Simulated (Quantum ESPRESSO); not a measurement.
# Bands by layer and vacuum level of monolayer T-ZrS2, strain -2 %

Aim: the bands that angle-resolved photoemission would see on monolayer T-ZrS2, strain -2 %, and the vacuum level.

Method: DFT, PBEsol, plane waves, ultrasoft GBRV pseudopotentials, scalar-relativistic, in Quantum ESPRESSO 7.5.

This is a report of a sequence of runs, with most program output left out.

## 1. Set-up

The cell holds 3 atoms: 2 S and 1 Zr. Its edges and angles: a = 3.557 Å, b = 3.557 Å, c = 17.916 Å, α = 90.0°, β = 90.0°, γ = 120.0°. It derives from ZrS2. How the cell was made: sheets cut from a layered crystal; 1 sheet; biaxial strain (%): -2. Regions: L1, 1 atom (1 S); L2, 1 atom (1 Zr); L3, 1 atom (1 S). Vacuum lies along c.

## 2. Relaxation

Levels and vacuum steps follow bond lengths, so the atoms are relaxed first. A dispersion term is on.

File relax.in:

```
&control
  calculation = 'relax'
  prefix = 'pes'
  outdir = './tmp'
  pseudo_dir = './pp'
  tprnfor = .true.
  nstep = 45
  forc_conv_thr = 0.00117
/
&system
  ibrav = 0
  nat = 3
  ntyp = 2
  ecutwfc = 40.0
  ecutrho = 200.0
  occupations = 'smearing'
  nbnd = 20
  smearing = 'fd'
  degauss = 0.00147
  vdw_corr = 'dft-d3'
  dftd3_version = 4
/
&electrons
  conv_thr = 1.8e-08
  mixing_beta = 0.3
  electron_maxstep = 120
  mixing_mode = 'local-TF'
/
&ions
/
ATOMIC_SPECIES
S 32.0600 s_pbesol_v1.4.uspp.F.UPF
Zr 91.2240 zr_pbesol_v1.uspp.F.UPF
CELL_PARAMETERS angstrom
 3.557399060 0.000000000 0.000000000
 -1.778699530 3.080797957 0.000000000
 0.000000000 0.000000000 17.915640000
ATOMIC_POSITIONS crystal
S 0.333333333 0.666666667 0.581371360
Zr 0.000000000 0.000000000 0.500000000
S 0.666666667 0.333333333 0.418628640
K_POINTS automatic
6 6 1 0 0 0
```

On the command line:

```
$ OMP_NUM_THREADS=1 mpirun -n 4 pw.x -nk 4 -in relax.in > relax.out
```

It took 54 s on 4 MPI ranks of Intel Xeon at 2.70GHz, shared host; 3.6 min of CPU time.

Step by step:

```csv
step,energy less that of the first step (eV),largest force (eV/Å)
1,0.0000,0.2508
2,-0.0023,0.1870
3,-0.0040,0.1164
4,-0.0051,0.0111
```

The atoms that moved most (Å):

```csv
atom,dx,dy,dz,length
S1,0.000,0.000,0.019,0.019
S3,0.000,0.000,-0.019,0.019
```

Final coordinates:

```
CELL_PARAMETERS angstrom
3.55740 0.00000 0.00000
-1.77870 3.08080 0.00000
0.00000 0.00000 17.91564
ATOMIC_POSITIONS crystal
S 0.33333 0.66667 0.58245
Zr 0.00000 0.00000 0.50000
S 0.66667 0.33333 0.41755
```

A gap read on the k-mesh alone can miss the band edges.

Numbers from this step:

- free energy: -2007.3729 eV
- Fermi energy: -1.243 eV
- gap on the k-mesh: 0.7770 eV

The relaxation ends 1.7 meV an atom lower, with a largest force of 0.011 eV/Å.

## 3. Self-consistent run

The self-consistent run comes first.

File scf.in:

```
&control
  calculation = 'scf'
  prefix = 'pes'
  outdir = './tmp'
  pseudo_dir = './pp'
  tprnfor = .true.
/
&system
  ibrav = 0
  nat = 3
  ntyp = 2
  ecutwfc = 40.0
  ecutrho = 200.0
  occupations = 'smearing'
  nbnd = 20
  smearing = 'fd'
  degauss = 0.00147
/
&electrons
  conv_thr = 1.8e-08
  mixing_beta = 0.3
  electron_maxstep = 120
  mixing_mode = 'local-TF'
/
ATOMIC_SPECIES
S 32.0600 s_pbesol_v1.4.uspp.F.UPF
Zr 91.2240 zr_pbesol_v1.uspp.F.UPF
CELL_PARAMETERS angstrom
 3.557399070 0.000000000 0.000000000
 -1.778699540 3.080796530 0.000000000
 0.000000000 0.000000000 17.915641600
ATOMIC_POSITIONS crystal
S 0.333333330 0.666666670 0.582451810
Zr 0.000000000 0.000000000 0.500000000
S 0.666666670 0.333333330 0.417548190
K_POINTS automatic
12 12 1 0 0 0
```

On the command line:

```
$ OMP_NUM_THREADS=1 mpirun -n 4 pw.x -nk 4 -in scf.in > scf.out
```

Wall time 29 s (4 MPI ranks).

This step gave:

```yaml
free_energy: -2006.7754 eV
fermi_energy: -1.251 eV
gap_on_the_k_mesh: 0.7874 eV
```

## 4. Planar potential and vacuum level

pp.x writes the bare plus Hartree potential and average.x takes its planar mean, whose flat part in the vacuum is the vacuum level.

File pp.in:

```
&inputpp
  prefix = 'pes'
  outdir = './tmp'
  filplot = 'v.dat'
  plot_num = 11
/
```

File average.in:

```
1
v.dat
1.0
400
3
3.779
```

On the command line:

```
$ OMP_NUM_THREADS=1 pp.x -in pp.in > pp.out
$ OMP_NUM_THREADS=1 average.x < average.in > average.out
```

Elapsed: 3.9 s, on 1 MPI rank.

This step gave:

```yaml
ionisation_potential_upper_face: 6.222 eV
upper_vacuum_level_less_the_lowest_empty_level_kohn_sham_affinity: 5.435 eV
ionisation_potential_lower_face: 6.222 eV
```

From the valence-band maximum. Table of planar mean, electrostatic potential by z:

z (Å), planar mean, electrostatic potential (eV) and a bar from the least value:
```
        0        6.2 ##############################
        1        6.2 ##############################
        2        6.2 ##############################
        3        6.2 ##############################
        4        6.2 ##############################
        5        6.2 ##############################
        6        5.9 ##############################
        7       -2.3 #####################
        8       -6.2 ################
        9      -21.2 
       10       -7.0 ################
       11       -0.5 #######################
       12        5.9 ##############################
       13        6.2 ##############################
       14        6.2 ##############################
       15        6.2 ##############################
       16        6.2 ##############################
       17        6.2 ##############################
```

## 5. Bands by layer

The bands are solved at chosen points on the fixed potential, and their plane-wave coefficients give each state's share by layer.

File bands.in:

```
&control
  calculation = 'bands'
  prefix = 'pes'
  outdir = './tmp'
  pseudo_dir = './pp'
  verbosity = 'high'
/
&system
  ibrav = 0
  nat = 3
  ntyp = 2
  ecutwfc = 40.0
  ecutrho = 200.0
  occupations = 'smearing'
  nbnd = 20
  smearing = 'fd'
  degauss = 0.00147
/
&electrons
  conv_thr = 1.8e-08
  mixing_beta = 0.3
  electron_maxstep = 120
  mixing_mode = 'local-TF'
  diago_full_acc = .true.
/
ATOMIC_SPECIES
S 32.0600 s_pbesol_v1.4.uspp.F.UPF
Zr 91.2240 zr_pbesol_v1.uspp.F.UPF
CELL_PARAMETERS angstrom
 3.557399070 0.000000000 0.000000000
 -1.778699540 3.080796530 0.000000000
 0.000000000 0.000000000 17.915641600
ATOMIC_POSITIONS crystal
S 0.333333330 0.666666670 0.582451810
Zr 0.000000000 0.000000000 0.500000000
S 0.666666670 0.333333330 0.417548190
K_POINTS crystal
48
 0.33333333 0.33333333 0.00000000 1
 0.31666667 0.31666667 0.00000000 1
 0.30000000 0.30000000 0.00000000 1
 0.28333333 0.28333333 0.00000000 1
 0.26666667 0.26666667 0.00000000 1
 0.25000000 0.25000000 0.00000000 1
 ! [... 40 more points ...]
 0.36666667 0.26666667 0.00000000 1
 0.35000000 0.30000000 0.00000000 1
```

On the command line:

```
$ OMP_NUM_THREADS=1 mpirun -n 4 pw.x -nk 4 -in bands.in > bands.out
```

The job ended after 28 s (4 MPI ranks; 1.8 min of CPU time).

A(k,E), total over k along the path and E. Zero: valence-band maximum.

Values in eV⁻¹, 12 rows by 16 columns, each cell a mean:
```
0.24 0.80 1.17 1.13 1.34 0.88 0.37 0.62 0.99 0.92 0.37 0.48 0.82 0.60 0.37 0.23
1.53 0.99 0.69 0.87 0.77 0.25 0.16 0.19 0.43 1.17 1.60 1.38 1.04 1.28 1.63 1.62
1.14 1.51 1.58 1.49 1.59 1.61 1.16 1.39 1.55 0.76 0.22 0.12 0.10 0.13 0.57 1.05
0.10 0.14 0.24 0.39 0.52 1.04 1.60 1.33 0.92 0.88 0.78 0.57 0.47 0.79 0.48 0.11
0.07 0.07 0.10 0.14 0.19 0.44 1.41 0.88 0.26 0.21 0.26 0.45 0.55 0.19 0.08 0.07
0.15 0.27 0.78 0.95 1.57 2.18 1.17 1.78 1.94 1.65 1.51 1.10 1.02 0.53 0.21 0.15
2.15 1.68 1.37 1.63 1.18 0.39 0.45 0.36 0.80 0.65 0.59 1.02 1.06 1.60 1.91 2.17
1.24 1.90 1.75 1.54 1.32 1.60 1.66 1.65 1.45 1.87 2.08 2.10 2.33 2.15 1.81 1.25
1.98 1.66 1.62 1.38 1.38 0.98 0.82 0.88 1.18 1.31 1.29 0.78 0.36 0.56 1.35 1.96
0.12 0.14 0.11 0.09 0.09 0.15 0.23 0.19 0.11 0.09 0.15 0.61 0.83 0.78 0.35 0.13
0.04 0.04 0.04 0.03 0.03 0.04 0.04 0.04 0.03 0.03 0.04 0.05 0.06 0.06 0.05 0.04
0.02 0.02 0.02 0.02 0.02 0.02 0.02 0.02 0.02 0.02 0.02 0.02 0.02 0.02 0.02 0.02
```
Columns: k along the path (Å⁻¹) from 0 to 2.79; rows upwards: E (eV) from -7.32 to 4.86.

A(k,E), top over k along the path and E. Zero: valence-band maximum.

Values in eV⁻¹, 12 rows by 16 columns, each cell a mean:
```
0.04 0.14 0.22 0.27 0.35 0.25 0.11 0.18 0.27 0.23 0.08 0.05 0.05 0.05 0.06 0.04
0.21 0.09 0.07 0.14 0.16 0.06 0.04 0.05 0.10 0.23 0.23 0.11 0.04 0.07 0.15 0.22
0.13 0.24 0.30 0.30 0.32 0.34 0.27 0.31 0.31 0.13 0.04 0.02 0.01 0.02 0.09 0.12
0.02 0.02 0.05 0.08 0.10 0.17 0.21 0.20 0.17 0.18 0.17 0.12 0.10 0.16 0.09 0.02
0.02 0.02 0.03 0.04 0.06 0.15 0.54 0.32 0.08 0.06 0.07 0.10 0.12 0.04 0.02 0.02
0.04 0.09 0.28 0.34 0.53 0.75 0.40 0.62 0.66 0.57 0.53 0.37 0.33 0.17 0.06 0.04
0.67 0.52 0.45 0.53 0.39 0.12 0.13 0.11 0.27 0.21 0.19 0.32 0.32 0.50 0.60 0.67
0.37 0.56 0.51 0.45 0.36 0.39 0.39 0.39 0.37 0.55 0.62 0.61 0.68 0.62 0.53 0.37
0.57 0.46 0.47 0.38 0.35 0.24 0.20 0.21 0.29 0.34 0.37 0.24 0.11 0.16 0.38 0.56
0.04 0.04 0.03 0.03 0.02 0.04 0.06 0.05 0.03 0.03 0.04 0.17 0.22 0.21 0.10 0.04
0.01 0.01 0.01 0.01 0.01 0.01 0.01 0.01 0.01 0.01 0.01 0.01 0.02 0.02 0.01 0.01
0.01 0.01 0.01 0.01 0.00 0.00 0.00 0.00 0.00 0.01 0.01 0.01 0.01 0.01 0.01 0.01
```
Columns: k along the path (Å⁻¹) from 0 to 2.79; rows upwards: E (eV) from -7.32 to 4.86.

A(k,E), middle over k along the path and E. Zero: valence-band maximum.

Values in eV⁻¹, 12 rows by 16 columns, each cell a mean:
```
0.10 0.33 0.52 0.43 0.48 0.30 0.11 0.20 0.35 0.35 0.16 0.27 0.51 0.35 0.16 0.10
0.80 0.60 0.43 0.46 0.31 0.08 0.05 0.06 0.15 0.53 0.90 0.92 0.77 0.88 0.98 0.85
0.56 0.66 0.69 0.65 0.69 0.63 0.38 0.51 0.66 0.38 0.12 0.06 0.05 0.06 0.24 0.51
0.04 0.06 0.10 0.16 0.22 0.50 0.84 0.67 0.40 0.35 0.29 0.19 0.14 0.25 0.18 0.05
0.02 0.02 0.03 0.03 0.04 0.07 0.14 0.11 0.06 0.06 0.08 0.14 0.16 0.05 0.02 0.02
0.03 0.04 0.11 0.14 0.24 0.31 0.17 0.25 0.29 0.25 0.23 0.15 0.12 0.08 0.04 0.03
0.42 0.31 0.24 0.29 0.20 0.09 0.11 0.09 0.14 0.12 0.12 0.19 0.20 0.26 0.33 0.42
0.22 0.34 0.42 0.40 0.38 0.54 0.59 0.57 0.46 0.46 0.51 0.45 0.44 0.42 0.35 0.23
0.32 0.31 0.38 0.43 0.51 0.38 0.33 0.35 0.45 0.46 0.35 0.17 0.06 0.09 0.23 0.31
0.02 0.03 0.03 0.03 0.03 0.06 0.09 0.07 0.04 0.03 0.04 0.15 0.18 0.17 0.07 0.02
0.01 0.01 0.01 0.01 0.01 0.01 0.01 0.01 0.01 0.01 0.01 0.01 0.01 0.01 0.01 0.01
0.00 0.00 0.00 0.01 0.01 0.01 0.01 0.01 0.01 0.01 0.01 0.01 0.01 0.00 0.00 0.00
```
Columns: k along the path (Å⁻¹) from 0 to 2.79; rows upwards: E (eV) from -7.32 to 4.86.

Peaks of A(k,E) at the labelled points: for each region the eleven nearest the zero at most, each over 6 % of that point's highest, and the highest may be left out; weight and spread sum the levels within three half widths or 0.3 eV, so near peaks share levels. Peaks of the spectral function, the first 40 of 54 rows:

```csv
point,weight on,E (eV),A (1/eV),weight near the peak,rms spread of levels (eV)
K,total,-3.56,5.181,3,0.088
K,total,-2.08,4.809,3,0.131
K,total,2.52,2.395,1,0
K,total,3.12,4.385,2,0
K,top,-3.54,1.469,0.871,0.09
K,top,-2.08,1.355,0.924,0.137
K,top,-1.84,1.109,0.924,0.137
K,top,2.52,0.22,0.084,0
K,top,3.12,0.644,0.296,0
K,middle,-3.56,0.837,0.457,0.081
K,middle,-2.08,1.21,0.604,0.076
K,middle,2.52,1.24,0.522,0
K,middle,3.12,2.217,1.013,0
Γ,total,-4.16,2.182,1,0
Γ,total,-2.7,4.309,2,0
Γ,total,-1.16,2.259,1,0
Γ,total,0,4.347,2,0
Γ,total,1.6,4.381,2,0
Γ,total,2.34,2.335,1,0
Γ,top,-4.16,0.531,0.243,0
Γ,top,-2.7,0.993,0.459,0
Γ,top,-1.16,0.7,0.31,0
Γ,top,0,1.735,0.807,0
Γ,top,1.6,0.493,0.211,0
Γ,top,2.34,0.621,0.277,0
Γ,middle,-4.16,0.89,0.411,0
Γ,middle,-2.7,1.54,0.717,0
Γ,middle,-1.16,0.423,0.185,0
Γ,middle,0,0.283,0.116,0
Γ,middle,1.6,2.455,1.146,0
Γ,middle,2.34,0.618,0.243,0
M,total,-4.66,2.174,1,0
M,total,-3.04,2.623,2,0.209
M,total,-2.6,4.401,3,0.21
M,total,-1.38,2.445,2,0.219
M,total,-0.96,2.418,2,0.219
M,total,0.78,2.173,1,0
M,total,3.62,2.392,2,0.212
M,total,4.02,2.394,2,0.212
M,top,-4.66,0.57,0.261,0
```

States with weight above 0.08 nearest the zero at K of the zone, within the window kept, -4.7 to 4.9 eV (levels that the program groups as degenerate share a row):

```csv
E (eV),"weight, total","weight, top","weight, middle"
-3.56,2.00,0.55,0.34
-3.38,1.00,0.32,0.12
-2.09,2.00,0.54,0.56
-1.81,1.00,0.39,0.05
2.52,1.00,0.08,0.52
3.12,2.00,0.30,1.01
```

States with weight above 0.08 nearest the zero at Γ of the zone, within the window kept, -4.7 to 4.9 eV (levels that the program groups as degenerate share a row):

```csv
E (eV),"weight, total","weight, top","weight, middle"
-4.16,1.00,0.24,0.41
-2.70,2.00,0.46,0.72
-1.16,1.00,0.31,0.18
0.00,2.00,0.81,0.12
1.60,2.00,0.21,1.15
2.35,1.00,0.28,0.24
```

States with weight above 0.08 nearest the zero at M of the zone, within the window kept, -4.7 to 4.9 eV (levels that the program groups as degenerate share a row):

```csv
E (eV),"weight, total","weight, top","weight, middle"
-4.66,1.00,0.26,0.22
-3.04,1.00,0.34,0.12
-2.63,1.00,0.27,0.28
-2.58,1.00,0.26,0.16
-1.39,1.00,0.30,0.20
-0.95,1.00,0.34,0.09
0.79,1.00,0.21,0.30
3.61,1.00,0.02,0.81
4.04,1.00,0.05,0.63
```

## 6. What came out

```
ionisation potential          : 6.22 eV
electron affinity (Kohn–Sham) : 5.43 eV
```

**Reading.** The valence top of monolayer T-ZrS2, strain -2 % lies 6.22 eV below the vacuum and the lowest empty level 5.43 eV. The gap on the path is indirect, from Γ to M. The strain counts from the parent's lattice, not from this functional's own. The affinity uses the Kohn–Sham gap, which is too small, so the true affinity is lower and the true ionisation potential usually higher.

[Logs are printed without paths, hosts, clocks, repeated set-up lines and the standing remarks that a program may print on its own settings, such as how far it seeks lower states.]

[Hosts, paths, dates, database ids (printed as entryN), source tags and the programs' standing remarks are cut or masked in the printed files.]

[Maps of the electrostatic potential energy from the unnamed code leave out the sawtooth potential of an applied field or a dipole correction, so their vacuum need not be flat; work functions include it.]
